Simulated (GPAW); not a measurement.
## Optical spectrum of GaN, level by level

Aim: to see which settings the spectrum of GaN depends on, and what each costs.

Calculated with GPAW 26.7.0; DFT, RPBE, plane-wave PAW (GPAW data sets), scalar-relativistic, RPA, optical limit.

### Step 1. The structure

Symmetry: F-43m, No. 216, cubic system. The conventional cell has a = 4.507 Å, b = 4.507 Å, c = 4.507 Å, α = 90.00°, β = 90.00°, γ = 90.00°. Nearest to Ga lie 4 N at 1.95 Å. N has 4 Ga at 1.95 Å nearest. Farther neighbours and most contacts between anions are not listed.

### Step 2. Ground state

The self-consistent density comes first; it also tells whether there is a gap, which decides the occupations and the need for a Drude term.

This step: DFT, RPBE, plane-wave PAW (GPAW data sets), scalar-relativistic, ground state (GPAW 26.7.0).

The input, gs.py:

```python
from ase import Atoms
from ase.dft.bandgap import bandgap
from gpaw import GPAW, PW, FermiDirac

atoms = Atoms(['Ga', 'N'],
              cell=[[0.000000000000, 2.253500607500, 2.253500607500],
                    [2.253500607500, 0.000000000000, 2.253500607500],
                    [2.253500607500, 2.253500607500, 0.000000000000]],
              scaled_positions=[[0.000000000000, 0.000000000000, 0.000000000000],
                                [0.250000000000, 0.250000000000, 0.250000000000]],
              pbc=[True, True, True])
atoms.calc = GPAW(mode=PW(400), xc='RPBE', kpts={'size': (9, 9, 9), 'gamma': True},
                  occupations=FermiDirac(0.05), maxiter=150, txt='gs.txt')
print('energy (eV)', atoms.get_potential_energy())
print('Fermi level (eV)', atoms.calc.get_fermi_level())
print('valence electrons', atoms.calc.get_number_of_electrons())
print('gap (eV)', bandgap(atoms.calc, output=None)[0])
print('direct gap (eV)', bandgap(atoms.calc, direct=True, output=None)[0])
atoms.calc.write('gs.gpw')
```

Run with:

```console
OMP_NUM_THREADS=1 python gs.py
```

Numbers of over 12 decimals in the logs are rounded to 6 here.

The log of the run:

```text
__  _  _
 | _ |_)|_||  |
 |__||  | ||/\| - 26.7.0

Versions:
  Python: 3.12.14
  ASE:    3.29.0
  Numpy:  2.5.5
  Scipy:  1.18.1
  Libxc:  7.0.0

Input parameters:
  mode=PW(ecut=400.0),
  kpts=MonkhorstPack(size=(9, 9, 9), gamma=True),
  maxiter=150,
  occupations=Occupations(name='fermi-dirac', width=0.05, fixmagmom=False),
  xc=XC(name='RPBE')

Diagonalizing LCAO Hamiltonian
Converting LCAO to pw mode

           N
[...]
|          1 |         6.688 |     2.000 |
|          2 |         6.690 |     2.000 |
[...]
|          6 |        17.033 |     0.000 |
|          7 |        17.033 |     0.000 |

Gap: 1.502 eV
Transition (v -> c):
  (s=0, k=0, n=3, [0.00, 0.00, 0.00]) -> (s=0, k=0, n=4, [0.00, 0.00, 0.00])
No difference between direct/indirect transitions

--- standard output ---
energy (eV) -9.405903
Fermi level (eV) 7.479323
valence electrons 8.0
gap (eV) 1.502041
direct gap (eV) 1.502041
[key lines of the parts left out:]
Converged in 8 steps
Free energy:      -9.405903
dipole moment: (-12.577568, -12.577568, -12.577568)  # |e|*Ang
```

The job ended after 3.1 s (1 thread of Intel Xeon Platinum 8375C at 2.90GHz (Ice Lake), shared host; peak memory 0.12 GiB).

This step gave:

| Property | Result |
| --- | --- |
| energy | -9.406 eV |
| Fermi energy | 7.479 eV |
| gap on the k-mesh | 1.502 eV |
| direct gap on the mesh | 1.502 eV |
| electrons | 8 |

There is a gap, 1.50 eV on this mesh (points off the mesh can give less), so no carriers' term is needed.

### Step 3. Bands for the response

At the fixed density, many empty bands are solved on the mesh of the response, since the spectrum sums over them.

This step: DFT, RPBE, plane-wave PAW (GPAW data sets), scalar-relativistic, bands at fixed density (GPAW 26.7.0).

The input, nscf.py:

```python
from ase.dft.bandgap import bandgap
from gpaw import GPAW, FermiDirac

calc = GPAW('gs.gpw').fixed_density(kpts={'size': (16, 16, 16), 'gamma': True}, nbands=24, convergence={'bands': 18},
                                    occupations=FermiDirac(0.001), txt='nscf.txt')
print('gap (eV)', bandgap(calc, output=None)[0])
print('direct gap (eV)', bandgap(calc, direct=True, output=None)[0])
print('top band over the Fermi level (eV)', min(calc.get_eigenvalues(kpt=k)[17] for k in range(len(calc.get_ibz_k_points()))) - calc.get_fermi_level())
calc.write('full.gpw', mode='all')
```

Run with:

```console
OMP_NUM_THREADS=1 python nscf.py
```

The log of the run:

```text
Diagonalizing LCAO Hamiltonian
Converting LCAO to pw mode
convergence criteria:
- Maximum integral of absolute [eigenst]ate change: 4e-08 eV^2 / valence electron
maximum number of iterations: 150

SCF iterations
|iter     |      energy | eigst |  dens |
|iter:   1||             | +3.00 |       |
|iter:   2||             | +1.01 |       |
|iter:   3||             | -1.71 |       |
|iter:   4||             | -3.69 |       |
|iter:   5||             | -6.06 |       |
|iter:   6||             | -7.25 |       |
|iter:   7||             | -8.21c|       |
SCF steps: 7
  __  _  _
 | _ |_)|_||  |
 |__||  | ||/\| - 26.7.0

Versions:
  Python: 3.12.14
  ASE:    3.29.0
  Numpy:  2.5.5
  Scipy:  1.18.1
  Libxc:  7.0.0

Input parameters:
  mode=PW(ecut=400.0),
  convergence={'bands': 18},
  gpts=array([15, 15, 15]),
  kpts=MonkhorstPack(size=(16, 16, 16), gamma=True),
  maxiter=150,
  nbands=24,
  occupations=Occupations(name='fermi-dirac', width=0.001, fixmagmom=False),
  parallel={},
  xc=XC(name='RPBE')

--- standard output ---
gap (eV) 1.502041
direct gap (eV) 1.502041
top band over the Fermi level (eV) 28.146219
```

The job ended after 13 s (1 thread; peak memory 0.16 GiB).

### Step 4. Dielectric function, RPA

Local fields let the induced charge screen the field inside the cell, which as a rule lowers ε, most along directions where the density is uneven.

This step: DFT, RPBE, plane-wave PAW (GPAW data sets), scalar-relativistic, RPA, optical limit (GPAW 26.7.0).

The input, df.py:

```python
from gpaw.response.df import DielectricFunction

df = DielectricFunction('full.gpw', frequencies={'type': 'nonlinear', 'domega0': 0.03, 'omega2': 8},
                        ecut=50,
                        eta=0.1,
                        nbands=18,
                        txt='df.txt')
for direction in ['x']:
    df.get_dielectric_function(xc='RPA', direction=direction, filename=f'df_{direction}.csv')
```

Run with:

```console
OMP_NUM_THREADS=1 python df.py
```

The log of the run:

```text
Using integrator: PointIntegrator
NonLinearFrequencyDescriptor(from 0.000 to 49.462 eV, 464 points)
Nonperiodic BCs:  [False False False]
Using integrator: PointIntegrator
NonLinearFrequencyDescriptor(from 0.000 to 49.462 eV, 464 points)
Nonperiodic BCs:  [False False False]

Calculating chi0 body with:
    Ground state adapter containing:
    Number of spins: 1
    Number of kpoints: 4096
    Number of irreducible kpoints: 145
    Number of completely occupied states: 4
    Number of partially occupied states: 4

    Linear response parametrization:
    q_c: [0.0, 0.0, 0.0]
[...]
Calculating chi0 optical extensions with:
    Ground state adapter containing:
    Number of spins: 1
    Number of kpoints: 4096
    Number of irreducible kpoints: 145
    Number of completely occupied states: 4
    Number of partially occupied states: 4

    Linear response parametrization:
    Number of frequency points: 464
    Planewave cutoff: 50.0
    Number of bands: 18
    Number of planewaves: 15
    Broadening (eta): 0.1
Integrating chi0 head and wings.

Symmetries of q_c:
    Direct symmetries (Uq -> q): 24
    Indirect symmetries (TUq -> q): 24
In total 48 allowed symmetries.

145 groups of equivalent kpoints. 96.4599609375% reduction.

Integral kind: spectral function wings
```

The job ended after 3.4 s (1 thread; peak memory 0.2 GiB).

Numbers from this step:

* electronic dielectric constant ε∞, mean over x, y and z (by symmetry where fewer were run): 6.091
* main peak of Im epsilon, first axis: 7.326 eV

The Im ε, E ∥ x has structure finer than the step of the table below, so its rows give means over 0.5 eV, whole bins alone (the curve runs from 0 to 15.0 eV). Peaks (eV: height): 3.02: 2.91, 3.81: 3.00, 5.87: 6.49, 6.49: 8.34, 7.32: 8.46, 9.22: 5.87, 11.79: 5.80.

Values under the direct gap are tails of Lorentzian lines. Im ε, E ∥ x against photon energy; means over each step:

photon energy (eV), Im ε, E ∥ x and a bar:
```
      0.5       0.03 
      1.0       0.10 
      1.5       0.55 ##
      2.0       1.34 #####
      2.5       1.43 ######
      3.0       2.18 #########
      3.5       1.85 #######
      4.0       2.52 ##########
      4.5       2.72 ###########
      5.0       3.54 ##############
      5.5       4.66 ###################
      6.0       5.95 ########################
      6.5       7.52 ##############################
      7.0       7.38 #############################
      7.5       7.46 ##############################
      8.0       4.98 ####################
      8.5       3.18 #############
      9.0       4.49 ##################
      9.5       5.44 ######################
     10.0       5.03 ####################
     10.5       4.14 ################
     11.0       4.01 ################
     11.5       4.91 ####################
     12.0       5.25 #####################
     12.5       4.15 #################
     13.0       3.11 ############
     13.5       2.43 ##########
     14.0       2.04 ########
     14.5       1.54 ######
```

### Step 5. Scissors of 2 eV

The gap is opened by hand; the transitions move up and the static response falls.

Changes to df.py since step 4:

```diff
@@ -6,2 +6,3 @@
                         nbands=18,
+                        eshift=2,
                         txt='df.txt')
```

Run with:

```console
OMP_NUM_THREADS=1 python df.py
```

The log of the run:

```text
Using integrator: PointIntegrator
NonLinearFrequencyDescriptor(from 0.000 to 49.462 eV, 464 points)
Nonperiodic BCs:  [False False False]
Using integrator: PointIntegrator
NonLinearFrequencyDescriptor(from 0.000 to 49.462 eV, 464 points)
Nonperiodic BCs:  [False False False]

Calculating chi0 body with:
    Ground state adapter containing:
    Number of spins: 1
    Number of kpoints: 4096
    Number of irreducible kpoints: 145
    Number of completely occupied states: 4
    Number of partially occupied states: 4

    Linear response parametrization:
    q_c: [0.0, 0.0, 0.0]
[...]
Calculating chi0 optical extensions with:
    Ground state adapter containing:
    Number of spins: 1
    Number of kpoints: 4096
    Number of irreducible kpoints: 145
    Number of completely occupied states: 4
    Number of partially occupied states: 4

    Linear response parametrization:
    Number of frequency points: 464
    Planewave cutoff: 50.0
    Number of bands: 18
    Number of planewaves: 15
    Broadening (eta): 0.1
Integrating chi0 head and wings.

Symmetries of q_c:
    Direct symmetries (Uq -> q): 24
    Indirect symmetries (TUq -> q): 24
In total 48 allowed symmetries.

145 groups of equivalent kpoints. 96.4599609375% reduction.

Integral kind: spectral function wings
```

It took 3.4 s on 1 thread; peak memory 0.2 GiB.

Read-outs, printed or worked out from the files:

- electronic dielectric constant ε∞, mean over x, y and z (by symmetry where fewer were run): 4.822
- main peak of Im epsilon, first axis: 9.331 eV

The Im ε has structure finer than the step of the table below, so its rows give means over 0.5 eV, whole bins alone (the curve runs from 0 to 15.0 eV). Peaks (eV: height): base run 3.02: 2.91, 3.81: 3.00, 5.87: 6.49, 6.49: 8.34, 7.32: 8.46, 9.22: 5.87, 11.79: 5.80; scissors of 2 eV 4.07: 2.15, 4.98: 2.90, 7.85: 6.49, 8.52: 8.33, 9.35: 8.44, 11.18: 5.87, 13.77: 5.83.

The runs together. Im ε against photon energy; means over each step:

| photon energy (eV) | base run | scissors of 2 eV |
| --- | --- | --- |
| 0.5 | 0.0290 | 0.00634 |
| 1.0 | 0.0957 | 0.0133 |
| 1.5 | 0.549 | 0.0218 |
| 2.0 | 1.34 | 0.0335 |
| 2.5 | 1.43 | 0.0537 |
| 3.0 | 2.18 | 0.115 |
| 3.5 | 1.85 | 0.564 |
| 4.0 | 2.52 | 1.35 |
| 4.5 | 2.72 | 1.45 |
| 5.0 | 3.54 | 2.19 |
| 5.5 | 4.66 | 1.85 |
| 6.0 | 5.95 | 2.52 |
| 6.5 | 7.52 | 2.73 |
| 7.0 | 7.38 | 3.54 |
| 7.5 | 7.46 | 4.66 |
| 8.0 | 4.98 | 5.95 |
| 8.5 | 3.18 | 7.53 |
| 9.0 | 4.49 | 7.40 |
| 9.5 | 5.44 | 7.46 |
| 10.0 | 5.03 | 4.99 |
| 10.5 | 4.14 | 3.19 |
| 11.0 | 4.01 | 4.50 |
| 11.5 | 4.91 | 5.45 |
| 12.0 | 5.25 | 5.05 |
| 12.5 | 4.15 | 4.16 |
| 13.0 | 3.11 | 4.04 |
| 13.5 | 2.43 | 4.93 |
| 14.0 | 2.04 | 5.29 |
| 14.5 | 1.54 | 4.20 |

ε∞ goes from 6.09 to 4.82 and the main peak goes from 7.33 to 9.33 eV, at about the same cost with the bands' step included (this step alone took 3.4 s, against 3.4 s).

### Step 6. Bootstrap kernel with scissors of 2 eV

A long-range kernel whose strength is iterated with ε.

This step: DFT, RPBE, plane-wave PAW (GPAW data sets), scalar-relativistic, linear-response TDDFT with the bootstrap kernel, optical limit (GPAW 26.7.0).

Changes to df.py since step 5:

```diff
@@ -9,2 +9,2 @@
 for direction in ['x']:
-    df.get_dielectric_function(xc='RPA', direction=direction, filename=f'df_{direction}.csv')
+    df.get_dielectric_function(xc='Bootstrap', direction=direction, filename=f'df_{direction}.csv')
```

Run with:

```console
OMP_NUM_THREADS=1 python df.py
```

The log of the run:

```text
Using integrator: PointIntegrator
NonLinearFrequencyDescriptor(from 0.000 to 49.462 eV, 464 points)
Nonperiodic BCs:  [False False False]
Using integrator: PointIntegrator
NonLinearFrequencyDescriptor(from 0.000 to 49.462 eV, 464 points)
Nonperiodic BCs:  [False False False]

Calculating chi0 body with:
    Ground state adapter containing:
    Number of spins: 1
    Number of kpoints: 4096
    Number of irreducible kpoints: 145
    Number of completely occupied states: 4
    Number of partially occupied states: 4

    Linear response parametrization:
    q_c: [0.0, 0.0, 0.0]
[...]
Calculating chi0 optical extensions with:
    Ground state adapter containing:
    Number of spins: 1
    Number of kpoints: 4096
    Number of irreducible kpoints: 145
    Number of completely occupied states: 4
    Number of partially occupied states: 4

    Linear response parametrization:
    Number of frequency points: 464
    Planewave cutoff: 50.0
    Number of bands: 18
    Number of planewaves: 15
    Broadening (eta): 0.1
Integrating chi0 head and wings.

Symmetries of q_c:
    Direct symmetries (Uq -> q): 24
    Indirect symmetries (TUq -> q): 24
In total 48 allowed symmetries.

145 groups of equivalent kpoints. 96.4599609375% reduction.

Integral kind: spectral function wings
```

Elapsed: 3.4 s, on 1 thread; peak memory 0.2 GiB.

This step gave:

* electronic dielectric constant ε∞, mean over x, y and z (by symmetry where fewer were run): 5.621
* main peak of Im epsilon, first axis: 8.399 eV

The Im ε has structure finer than the step of the table below, so its rows give means over 0.5 eV, whole bins alone (the curve runs from 0 to 15.0 eV). Peaks (eV: height): base run 3.02: 2.91, 3.81: 3.00, 5.87: 6.49, 6.49: 8.34, 7.32: 8.46, 9.22: 5.87, 11.79: 5.80; bootstrap kernel with scissors of 2 eV 4.02: 3.70, 4.98: 4.67, 5.77: 4.97, 7.67: 10.0, 8.39: 10.8, 11.18: 6.22, 13.69: 5.07.

The runs together. Table of Im ε by photon energy; means over each step:

```
photon energy (eV)  base run  bootstrap kernel with scissors of 2 eV
               0.5    0.0290                                 0.00926
               1.0    0.0957                                  0.0195
               1.5     0.549                                  0.0323
               2.0      1.34                                  0.0505
               2.5      1.43                                  0.0827
               3.0      2.18                                   0.186
               3.5      1.85                                   0.942
               4.0      2.52                                    2.30
               4.5      2.72                                    2.40
               5.0      3.54                                    3.53
               5.5      4.66                                    3.13
               6.0      5.95                                    4.05
               6.5      7.52                                    4.61
               7.0      7.38                                    6.13
               7.5      7.46                                    8.04
               8.0      4.98                                    8.68
               8.5      3.18                                    9.51
               9.0      4.49                                    8.09
               9.5      5.44                                    6.53
              10.0      5.03                                    4.33
              10.5      4.14                                    3.12
              11.0      4.01                                    5.06
              11.5      4.91                                    5.25
              12.0      5.25                                    4.50
              12.5      4.15                                    3.80
              13.0      3.11                                    3.74
              13.5      2.43                                    4.60
              14.0      2.04                                    4.18
              14.5      1.54                                    3.24
```

ε∞ goes from 6.09 to 5.62 and the main peak, at 7.33 eV before, now lies at 8.40 eV (another peak of like height takes the lead), at about the same cost with the bands' step included (this step alone took 3.4 s, against 3.4 s). Kernel and scissors change together here, so their effects are mixed.

### Step 7. Local-field cutoff, 130 eV

Local fields come from the short-wavelength part of the response; the cutoff sets how many plane waves describe it.

This step: DFT, RPBE, plane-wave PAW (GPAW data sets), scalar-relativistic, RPA, optical limit (GPAW 26.7.0).

The input, df.py:

```python
from gpaw.response.df import DielectricFunction

df = DielectricFunction('full.gpw', frequencies={'type': 'nonlinear', 'domega0': 0.03, 'omega2': 8},
                        ecut=130,
                        eta=0.1,
                        nbands=18,
                        txt='df.txt')
for direction in ['x']:
    df.get_dielectric_function(xc='RPA', direction=direction, filename=f'df_{direction}.csv')
```

Run with:

```console
OMP_NUM_THREADS=1 python df.py
```

The log of the run:

```text
Using integrator: PointIntegrator
NonLinearFrequencyDescriptor(from 0.000 to 49.462 eV, 464 points)
Nonperiodic BCs:  [False False False]
Using integrator: PointIntegrator
NonLinearFrequencyDescriptor(from 0.000 to 49.462 eV, 464 points)
Nonperiodic BCs:  [False False False]

Calculating chi0 body with:
    Ground state adapter containing:
    Number of spins: 1
    Number of kpoints: 4096
    Number of irreducible kpoints: 145
    Number of completely occupied states: 4
    Number of partially occupied states: 4

    Linear response parametrization:
    q_c: [0.0, 0.0, 0.0]
[...]
Calculating chi0 optical extensions with:
    Ground state adapter containing:
    Number of spins: 1
    Number of kpoints: 4096
    Number of irreducible kpoints: 145
    Number of completely occupied states: 4
    Number of partially occupied states: 4

    Linear response parametrization:
    Number of frequency points: 464
    Planewave cutoff: 130.0
    Number of bands: 18
    Number of planewaves: 65
    Broadening (eta): 0.1
Integrating chi0 head and wings.

Symmetries of q_c:
    Direct symmetries (Uq -> q): 24
    Indirect symmetries (TUq -> q): 24
In total 48 allowed symmetries.

145 groups of equivalent kpoints. 96.4599609375% reduction.

Integral kind: spectral function wings
```

The job ended after 4.1 s (1 thread; peak memory 0.28 GiB).

Numbers from this step:

```
electronic dielectric constant ε∞, mean over x, y and z (by symmetry where fewer were run) : 5.867
main peak of Im epsilon, first axis                                                        : 7.468 eV
```

(Continued in part 2 of 2.)

[Machine, clock and banner lines and Python warnings are left out of the logs.]

[Logs are printed without paths, hosts, clocks, repeated set-up lines and the standing remarks that a program may print on its own settings, such as how far it seeks lower states.]

[Hosts, paths, dates, database ids (printed as entryN), source tags and the programs' standing remarks are cut or masked in the printed files.]
